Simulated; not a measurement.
# TiSe2 (model structure): convergence and level of theory in optics

Settings are changed, step by step, from a base run on TiSe2 (model structure). The cell was made here by substitution or stacking, whether or not such a phase is known.

Method: DFT, PBE, plane-wave PAW, default files, scalar-relativistic, independent-particle optical response without local fields.

## Step 1: The starting structure

The cell holds 3 atoms: 2 Se and 1 Ti. Its edges and angles: a = 3.676 Å, b = 3.676 Å, c = 29.815 Å, α = 90.0°, β = 90.0°, γ = 120.0°. All S replaced by Se in a single layer of TiS2. Vacuum lies along c. The height across the vacuum is the one that the program set for its solve, not the one typed.

## Step 2: Relaxation

The structure was built or cut out here, so it is relaxed before any spectrum is computed.

This step: DFT, PBE, plane-wave PAW, default files, scalar-relativistic, relaxation.

input.yaml

```yaml
crystal:
  lattice:
    - [3.67572825, 0.0, 0.0]
    - [-1.83786413, 3.18327404, 0.0]
    - [0.0, 0.0, 18.80316428]
  atoms:
    - { symbol: Se, position: [0.66666667, 0.33333333, 0.57997908] }
    - { symbol: Se, position: [0.33333333, 0.66666667, 0.42002092] }
    - { symbol: Ti, position: [0.0, 0.0, 0.50009908] }
  periodic: [true, true, false]
kpoints:
  mp_grid: { grid: [7, 7, 1] }
scf:
  occupations: { method: fermi_dirac, width: 0.05 }
hamiltonian:
  xc: pbe
  pseudopotentials: { kind: paw }
output:
  forces: true
  stress: true
relax:
  f_tol: 0.02
  max_steps: 50
  cell: {}
```

Run with:

```bash
dft run input.yaml --threads 4 --pin off --max-ram 8192MiB --backend cpu --events-out ev --progress --plain --runs-dir out
```

Numbers of over 12 decimals in the logs are rounded to 6 here.

The program printed:

```text
[...]
F+E_penalty+E_count = -13441.19262614 eV   max|allowed force component| = 2.065e-3 eV/Å   (the final SCF, on the basis selected at the relaxed cell)
  cell:  # Å, volume = 323.0804 Å³
    - [3.537280, 2.7780200636362253e-9, 0]
    - [-1.768640, 3.063374, 0]
    - [0, 0, 29.815439]
  atoms:
    - { symbol: Se, position: [0.666667, 0.333333, 0.367344] }
    - { symbol: Se, position: [0.333333, 0.666667, 0.263350] }
    - { symbol: Ti, position: [0, 0, 0.315347] }
[key lines of the parts left out:]
SCF converged after 7 iterations
Free energy (F): -13441.192626 eV
Fermi energy:    -5.366615 eV
P = ½ c Tr σ = -0.0027 N/m
```

The job ended after 10 s (4 threads of Arm Neoverse V1, shared host; peak memory 0.62 GiB).

With the open boundary the program solves in a cell lengthened to 29.8 Å along the normal; volumes below are of that cell.

Relaxation path:

| step | energy less that of the first step (eV) | largest force component (eV/Å) | volume (Å³) |
| --- | --- | --- | --- |
| 1 | 0.0000 | 0.0959 | 348.87 |
| 2 | -0.0768 | 0.1292 | 327.53 |
| 3 | -0.0656 | 0.4163 | 321.69 |
| 4 | -0.0808 | 0.0135 | 324.43 |
| 5 | -0.0811 | 0.0022 | 323.08 |
| 6* | -0.0806 | 0.0021 | 323.08 |

Relaxation steps marked * repeat the geometry before them on a plane-wave basis chosen anew for their cell, so energy and pressure can jump there. Relaxation step 3 was tried and not accepted.

The run keeps the 6 symmetry operations that it works with, so distortions that break them were not tested.

| cell as run | before | after | change |
| --- | --- | --- | --- |
| a (Å) | 3.676 | 3.537 | -3.8 % |
| b (Å) | 3.676 | 3.537 | -3.8 % |

The atoms that moved most (Å, along periodic axes as changes of fractional coordinates times the final cell, across vacuum about the mean position):

| atom | dx | dy | dz | length |
| --- | --- | --- | --- | --- |
| Se1 | 0.000 | 0.000 | 0.047 | 0.047 |
| Se2 | 0.000 | 0.000 | -0.046 | 0.046 |

The relaxed structure:

```cif
data_structure
_symmetry_space_group_name_H-M 'P 1'
_symmetry_Int_Tables_number 1
_cell_length_a 3.5373
_cell_length_b 3.5373
_cell_length_c 29.8154
_cell_angle_alpha 90.000
_cell_angle_beta 90.000
_cell_angle_gamma 120.000
_cell_volume 323.08
loop_
_atom_site_label
_atom_site_type_symbol
_atom_site_fract_x
_atom_site_fract_y
_atom_site_fract_z
_atom_site_occupancy
Se1 Se 0.66667 0.33333 0.36734 1
Se2 Se 0.33333 0.66667 0.26335 1
Ti3 Ti 0.00000 0.00000 0.31535 1
```

The relaxation ends with a largest force component of 0.0021 eV/Å.

## Step 3: Spectrum

With the density converged, the vertical transitions are summed over the zone.

This step: DFT, PBE, plane-wave PAW, default files, scalar-relativistic, independent-particle optical response without local fields.

input.yaml

```yaml
crystal:
  lattice:
    - [3.5372797696, 2.8e-09, 0.0]
    - [-1.7686398872, 3.0633741394, 0.0]
    - [0.0, 0.0, 18.1]
  atoms:
    - { symbol: Se, position: [0.6666666667, 0.3333333333, 0.5856533118] }
    - { symbol: Se, position: [0.3333333333, 0.6666666667, 0.4143466882] }
    - { symbol: Ti, position: [0.0, 0.0, 0.4999995189] }
kpoints:
  mp_grid: { grid: [10, 10, 1] }
scf:
  occupations: { method: fermi_dirac, width: 0.05 }
hamiltonian:
  xc: pbe
  pseudopotentials: { kind: paw }
output:
  optics:
    e_range: [0, 15]
    de: 0.05
    sigma: 0.2
    drude_damping: 0.1
    nscf_kmesh: { grid: [24, 24, 1] }
    bands: { spectra_wanted_up_to: 15 }
```

The program printed:

```text
[...]
Crystal: 3 atoms, lattice volume = 196.132 Å³
Basis set: ecut = 420 eV, 3775 PW (Γ)
Bands: 27, of which v1, the nominal top of the filled ones, is band 22 counted from 1 (21 counted from 0)
[...]
k-points: 14 of 100
[...]
SCF 1 converged in 9 iterations: F = -13441.193327 eV  dr2 = 5.96e-12
[...]
SCF converged after 9 iterations
Free energy (F): -13441.193327 eV
[...]
Fermi energy:    -0.418929 eV
[...]
(head of the table of spectra)
# intraband_term = drude
# n_periodic_directions = 2
# eps1_interband_at_0(xx yy zz xy xz yz) = 19.027519 19.027519 3.838732 0.000000 -0.000000 -0.000000
# eps1_interband_at_0_completed(xx yy zz) = 19.043011 19.043011 3.853845
# k_sum = mesh_cells
# eps2_relative_error = 0.0006
# drude_weight_relative_error = 0.0046
# eps1_interband_at_0_relative_error = 0.0037
# f_sum_interband_n_eff(xx yy zz) = 19.242799 19.242799 19.652057
# f_sum_interband_n_eff_momentum_only(xx yy zz) = 16.965955 16.965955 17.347882
# fermi_ev = -0.371205
# fermi_mp_grid = 24 24 1
# fermi_mp_shift = 0 0 0
# occupation_method = fermi_dirac
# smearing_width_ev = 5e-2
# drude_damping_ev = 1e-1
# drude_plasma_energy_squared_ev2(xx yy zz xy xz yz) = 2.602040 2.602040 0.000000 0.000000 0.000000 0.000000
# drude_plasma_energy_ev(xx yy zz) = 1.613084 1.613084 0.000000
# f_sum_intraband_n_eff(xx yy zz) = 0.370124 0.370124 0.000000
# f_sum_n_eff(xx yy zz) = 19.612923 19.612923 19.652057 of n_electrons = 44.000000
```

Wall time 63 s (4 threads); peak memory 1.9 GiB; 4.1 min of CPU time.

Numbers from this step:

```
strongest absorbance peak                           : 3.618 eV
peak absorbance                                     : 15.93 %
bands summed                                        : 72
spectra valid up to                                 : 21.73 eV
program's estimate of the k-sum error in Im epsilon : 0.06 %
electrons in the f-sum                              : 19.61
```

The absorbance of the free sheet, E ∥ x or y has structure finer than the step of the table below, so its rows give means over 0.5 eV, whole bins alone (the curve runs from 0.3 to 15 eV). Peaks (eV: height): 1.20: 14.7, 3.60: 15.9, 9.55: 14.8, 11.95: 10.3.

Table of absorbance of the free sheet, E ∥ x or y by photon energy; means over each step:

photon energy (eV), absorbance of the free sheet, E ∥ x or y (%) and a bar from the least value:
```
      1.0       10.2 ###################
      1.5        7.9 #############
      2.0        3.3 #
      2.5        5.4 #######
      3.0        6.5 #########
      3.5       13.7 #############################
      4.0       12.3 #########################
      4.5       12.1 #########################
      5.0        9.6 ##################
      5.5        6.8 ##########
      6.0        4.2 ###
      6.5        3.0 
      7.0        4.4 ####
      7.5        7.4 ############
      8.0        8.5 ###############
      8.5        9.9 ###################
      9.0       12.0 ########################
      9.5       14.1 ##############################
     10.0       13.0 ###########################
     10.5       11.1 ######################
     11.0        9.8 ##################
     11.5        8.7 ###############
     12.0        9.8 ##################
     12.5        7.0 ###########
     13.0        6.6 ##########
     13.5        7.0 ###########
     14.0        6.1 ########
     14.5        5.3 ######
```

## Step 4: Sum at the mesh points, 24×24×1

How good is the plain sum over mesh points?

Changes to input.yaml since step 3:

```diff
@@ -23,2 +23,3 @@
     nscf_kmesh: { grid: [24, 24, 1] }
+    kdotp_interpolation: "off"
     bands: { spectra_wanted_up_to: 15 }
```

The program printed:

```text
[...]
Crystal: 3 atoms, lattice volume = 196.132 Å³
Basis set: ecut = 420 eV, 3775 PW (Γ)
Bands: 27, of which v1, the nominal top of the filled ones, is band 22 counted from 1 (21 counted from 0)
[...]
k-points: 14 of 100
[...]
SCF 1 converged in 9 iterations: F = -13441.193327 eV  dr2 = 5.96e-12
[...]
SCF converged after 9 iterations
Free energy (F): -13441.193327 eV
[...]
Fermi energy:    -0.418929 eV
[...]
(head of the table of spectra)
# intraband_term = drude
# n_periodic_directions = 2
[...]
# eps1_interband_at_0_completed(xx yy zz) = 17.023759 17.023759 3.853983
# k_sum = mesh_points (output.optics.kdotp_interpolation: off)
# f_sum_interband_n_eff(xx yy zz) = 19.232711 19.232711 19.649596
# f_sum_interband_n_eff_momentum_only(xx yy zz) = 16.957980 16.957980 17.347178
# fermi_ev = -0.369019
# fermi_mp_grid = 24 24 1
# fermi_mp_shift = 0 0 0
# occupation_method = fermi_dirac
# smearing_width_ev = 5e-2
# intraband_participation_number = 39.768266 of 576 mesh points
# intraband_mesh_spread = 0.932030
# drude_damping_ev = 1e-1
[...]
# drude_plasma_energy_ev(xx yy zz) = 1.563904 1.563904 0.000000
# intraband_mesh_error_estimate(xx yy zz lowest highest) = -0.150176 -0.150176 none -0.150176 -0.150176
# f_sum_intraband_n_eff(xx yy zz) = 0.347899 0.347899 0.000000
# f_sum_n_eff(xx yy zz) = 19.580610 19.580610 19.649596 of n_electrons = 44.000000
```

Run time: 22 s. Hardware: 4 threads; peak memory 1.2 GiB; 82 s of CPU time.

Numbers from this step:

| Quantity | Value |
| --- | --- |
| spectra valid up to | 21.83 eV |
| electrons in the f-sum | 19.58 |

The sum runs over mesh points 0.09 Å⁻¹ apart with no interpolation, so peaks are partly noise of the mesh, and the Drude plasma energy, a sum over the Fermi surface, isn't converged.

The absorbance of the free sheet has structure finer than the step of the table below, so its rows give means over 0.5 eV, whole bins alone (the curve runs from 0.3 to 15 eV). Peaks (eV: height): base run 1.20: 14.7, 3.60: 15.9, 9.55: 14.8, 11.95: 10.3; sum at the mesh points, 24×24×1 1.20: 14.4, 3.60: 15.9, 9.50: 14.9, 11.95: 10.2.

The runs together. The absorbance of the free sheet by photon energy; means over each step:

| photon energy (eV) | base run (%) | sum at the mesh points, 24×24×1 (%) |
| --- | --- | --- |
| 1.0 | 10.2 | 10.0 |
| 1.5 | 7.94 | 7.91 |
| 2.0 | 3.33 | 3.43 |
| 2.5 | 5.44 | 5.45 |
| 3.0 | 6.46 | 6.46 |
| 3.5 | 13.7 | 13.7 |
| 4.0 | 12.3 | 12.3 |
| 4.5 | 12.1 | 12.1 |
| 5.0 | 9.58 | 9.59 |
| 5.5 | 6.82 | 6.82 |
| 6.0 | 4.22 | 4.21 |
| 6.5 | 2.99 | 2.99 |
| 7.0 | 4.39 | 4.38 |
| 7.5 | 7.40 | 7.40 |
| 8.0 | 8.53 | 8.49 |
| 8.5 | 9.92 | 9.94 |
| 9.0 | 12.0 | 12.1 |
| 9.5 | 14.1 | 14.1 |
| 10.0 | 13.0 | 13.1 |
| 10.5 | 11.1 | 11.1 |
| 11.0 | 9.78 | 9.82 |
| 11.5 | 8.68 | 8.61 |
| 12.0 | 9.76 | 9.79 |
| 12.5 | 7.01 | 6.95 |
| 13.0 | 6.59 | 6.64 |
| 13.5 | 7.02 | 7.07 |
| 14.0 | 6.12 | 6.04 |
| 14.5 | 5.33 | 5.37 |

## Step 5: Norm-conserving files

Against step 3, at the same geometry, the potentials and the cutoff change.

Another family of potentials for the same physics.

This step: DFT, PBE, plane waves, norm-conserving files, scalar-relativistic, independent-particle optical response without local fields.

Changes to input.yaml since step 4:

```diff
@@ -15,3 +15,3 @@
   xc: pbe
-  pseudopotentials: { kind: paw }
+  pseudopotentials: { kind: nc }
 output:
@@ -23,3 +23,2 @@
     nscf_kmesh: { grid: [24, 24, 1] }
-    kdotp_interpolation: "off"
     bands: { spectra_wanted_up_to: 15 }
```

The cutoff isn't typed and follows the default for these files.

The program printed:

```text
[...]
Crystal: 3 atoms, lattice volume = 196.132 Å³
Basis set: ecut = 1170.089609 eV, 17717 PW (Γ)
Bands: 27, of which v1, the nominal top of the filled ones, is band 22 counted from 1 (21 counted from 0)
[...]
k-points: 14 of 100
[...]
SCF 1 converged in 8 iterations: F = -8219.694948 eV  dr2 = 8.13e-9
[...]
SCF converged after 8 iterations
Free energy (F): -8219.694948 eV
[...]
Fermi energy:    -0.292085 eV
[...]
(head of the table of spectra)
# intraband_term = drude
# n_periodic_directions = 2
[...]
# eps1_interband_at_0_completed(xx yy zz) = 19.018353 19.018353 3.862040
# k_sum = mesh_cells
# eps2_relative_error = 0.0006
# drude_weight_relative_error = 0.0041
# eps1_interband_at_0_relative_error = 0.0037
# f_sum_interband_n_eff(xx yy zz) = 20.753509 20.753509 21.145254
# f_sum_interband_n_eff_momentum_only(xx yy zz) = 23.214718 23.214718 23.580983
# fermi_ev = -0.244431
# fermi_mp_grid = 24 24 1
# fermi_mp_shift = 0 0 0
# occupation_method = fermi_dirac
# smearing_width_ev = 5e-2
# drude_damping_ev = 1e-1
[...]
# drude_plasma_energy_ev(xx yy zz) = 1.610500 1.610500 0.000000
# f_sum_intraband_n_eff(xx yy zz) = 0.368939 0.368939 0.000000
# f_sum_n_eff(xx yy zz) = 21.122448 21.122448 21.145254 of n_electrons = 44.000000
```

It took 2.9 min on 4 threads; peak memory 4.2 GiB; 11 min of CPU time.

Read-outs, printed or worked out from the files:

| Item | Value |
| --- | --- |
| strongest absorbance peak | 3.617 eV |
| peak absorbance | 15.83 % |
| bands summed | 73 |
| spectra valid up to | 21.89 eV |
| electrons in the f-sum | 21.12 |

The runs together. Absorbance of the free sheet against photon energy; read off at these points:

| photon energy (eV) | base run (%) | norm-conserving files (%) |
| --- | --- | --- |
| 0.500 | 2.22 | 2.22 |
| 0.750 | 4.57 | 4.56 |
| 1.000 | 10.4 | 10.4 |
| 1.200 | 14.7 | 14.6 |
| 1.250 | 14.1 | 14.1 |
| 1.500 | 7.13 | 7.14 |
| 1.750 | 3.94 | 3.94 |
| 2.000 | 3.06 | 3.08 |
| 2.250 | 3.79 | 3.81 |
| 2.500 | 5.91 | 5.93 |
| 2.750 | 5.71 | 5.72 |
| 3.000 | 5.89 | 5.91 |
| 3.250 | 9.15 | 9.19 |
| 3.500 | 14.8 | 14.7 |
| 3.600 | 15.9 | 15.8 |
| 3.750 | 14.8 | 14.7 |
| 4.000 | 11.7 | 11.7 |
| 4.250 | 11.7 | 11.7 |
| 4.500 | 12.1 | 12.1 |
| 4.750 | 11.8 | 11.8 |
| 5.000 | 9.05 | 9.03 |
| 5.250 | 8.80 | 8.81 |
| 5.500 | 6.75 | 6.78 |
| 5.750 | 4.77 | 4.78 |
| 6.000 | 4.06 | 4.08 |
| 6.250 | 4.00 | 4.01 |
| 6.500 | 2.65 | 2.65 |
| 6.750 | 2.96 | 2.95 |
| 7.000 | 4.19 | 4.18 |
| 7.250 | 6.53 | 6.53 |
| 7.500 | 7.84 | 7.84 |
| 7.750 | 6.94 | 6.93 |
| 8.000 | 8.81 | 8.77 |
| 8.250 | 9.49 | 9.50 |
| 8.500 | 9.68 | 9.57 |
| 8.750 | 11.1 | 11.0 |
| 9.000 | 12.1 | 12.0 |
| 9.250 | 12.7 | 12.6 |
| 9.500 | 14.7 | 14.6 |
| 9.550 | 14.8 | 14.6 |
| 9.750 | 13.6 | 13.4 |
| 10.000 | 12.9 | 12.6 |
| 10.250 | 12.8 | 12.6 |
| 10.500 | 10.9 | 10.7 |
| 10.750 | 9.93 | 9.81 |
| 11.000 | 9.82 | 9.66 |
| 11.250 | 9.45 | 9.28 |
| 11.500 | 8.27 | 8.09 |
| 11.750 | 9.27 | 9.04 |
| 11.950 | 10.3 | 10.0 |
| 12.000 | 10.2 | 9.97 |
| 12.250 | 8.51 | 8.35 |
| 12.500 | 6.76 | 6.60 |
| 12.750 | 6.39 | 6.24 |
| 13.000 | 6.64 | 6.45 |
| 13.250 | 6.67 | 6.48 |
| 13.500 | 7.06 | 6.91 |
| 13.750 | 7.34 | 7.26 |
| 14.000 | 6.08 | 6.03 |
| 14.250 | 5.03 | 4.89 |
| 14.500 | 5.53 | 5.40 |
| 14.750 | 5.00 | 4.91 |
| 15.000 | 4.02 | 3.89 |

The strongest peak stays at 3.62 eV, at 2.7 times the base run's time.

## Step 6: Outcome

```yaml
strongest_absorbance_peak: 3.62 eV
peak_absorbance: 15.9 %
```

In words: In the base run the highest peak of the absorbance, the carriers’ rise at the lowest energies apart, is 15.9 % of normally incident light, at 3.62 eV (E ∥ x, up to 15 eV). The carriers' damping of 0.1 eV is typed, not computed; it shapes the response at the lowest energies. The run has no spin polarisation; magnetic order or correlation, untested here, could change the spectrum. In the base run the cell is 18.1 Å high, and the in-plane polarisability is (ε − 1) times that height over 4π; a run in another cell uses its own height. The Fermi-Dirac width of 0.05 eV acts as an electron temperature of 580 K in the carriers' term.

[Logs are printed without paths, hosts, clocks, repeated set-up lines and the standing remarks that a program may print on its own settings, such as how far it seeks lower states.]

[Hosts, paths, dates, database ids (printed as entryN), source tags and the programs' standing remarks are cut or masked in the printed files.]
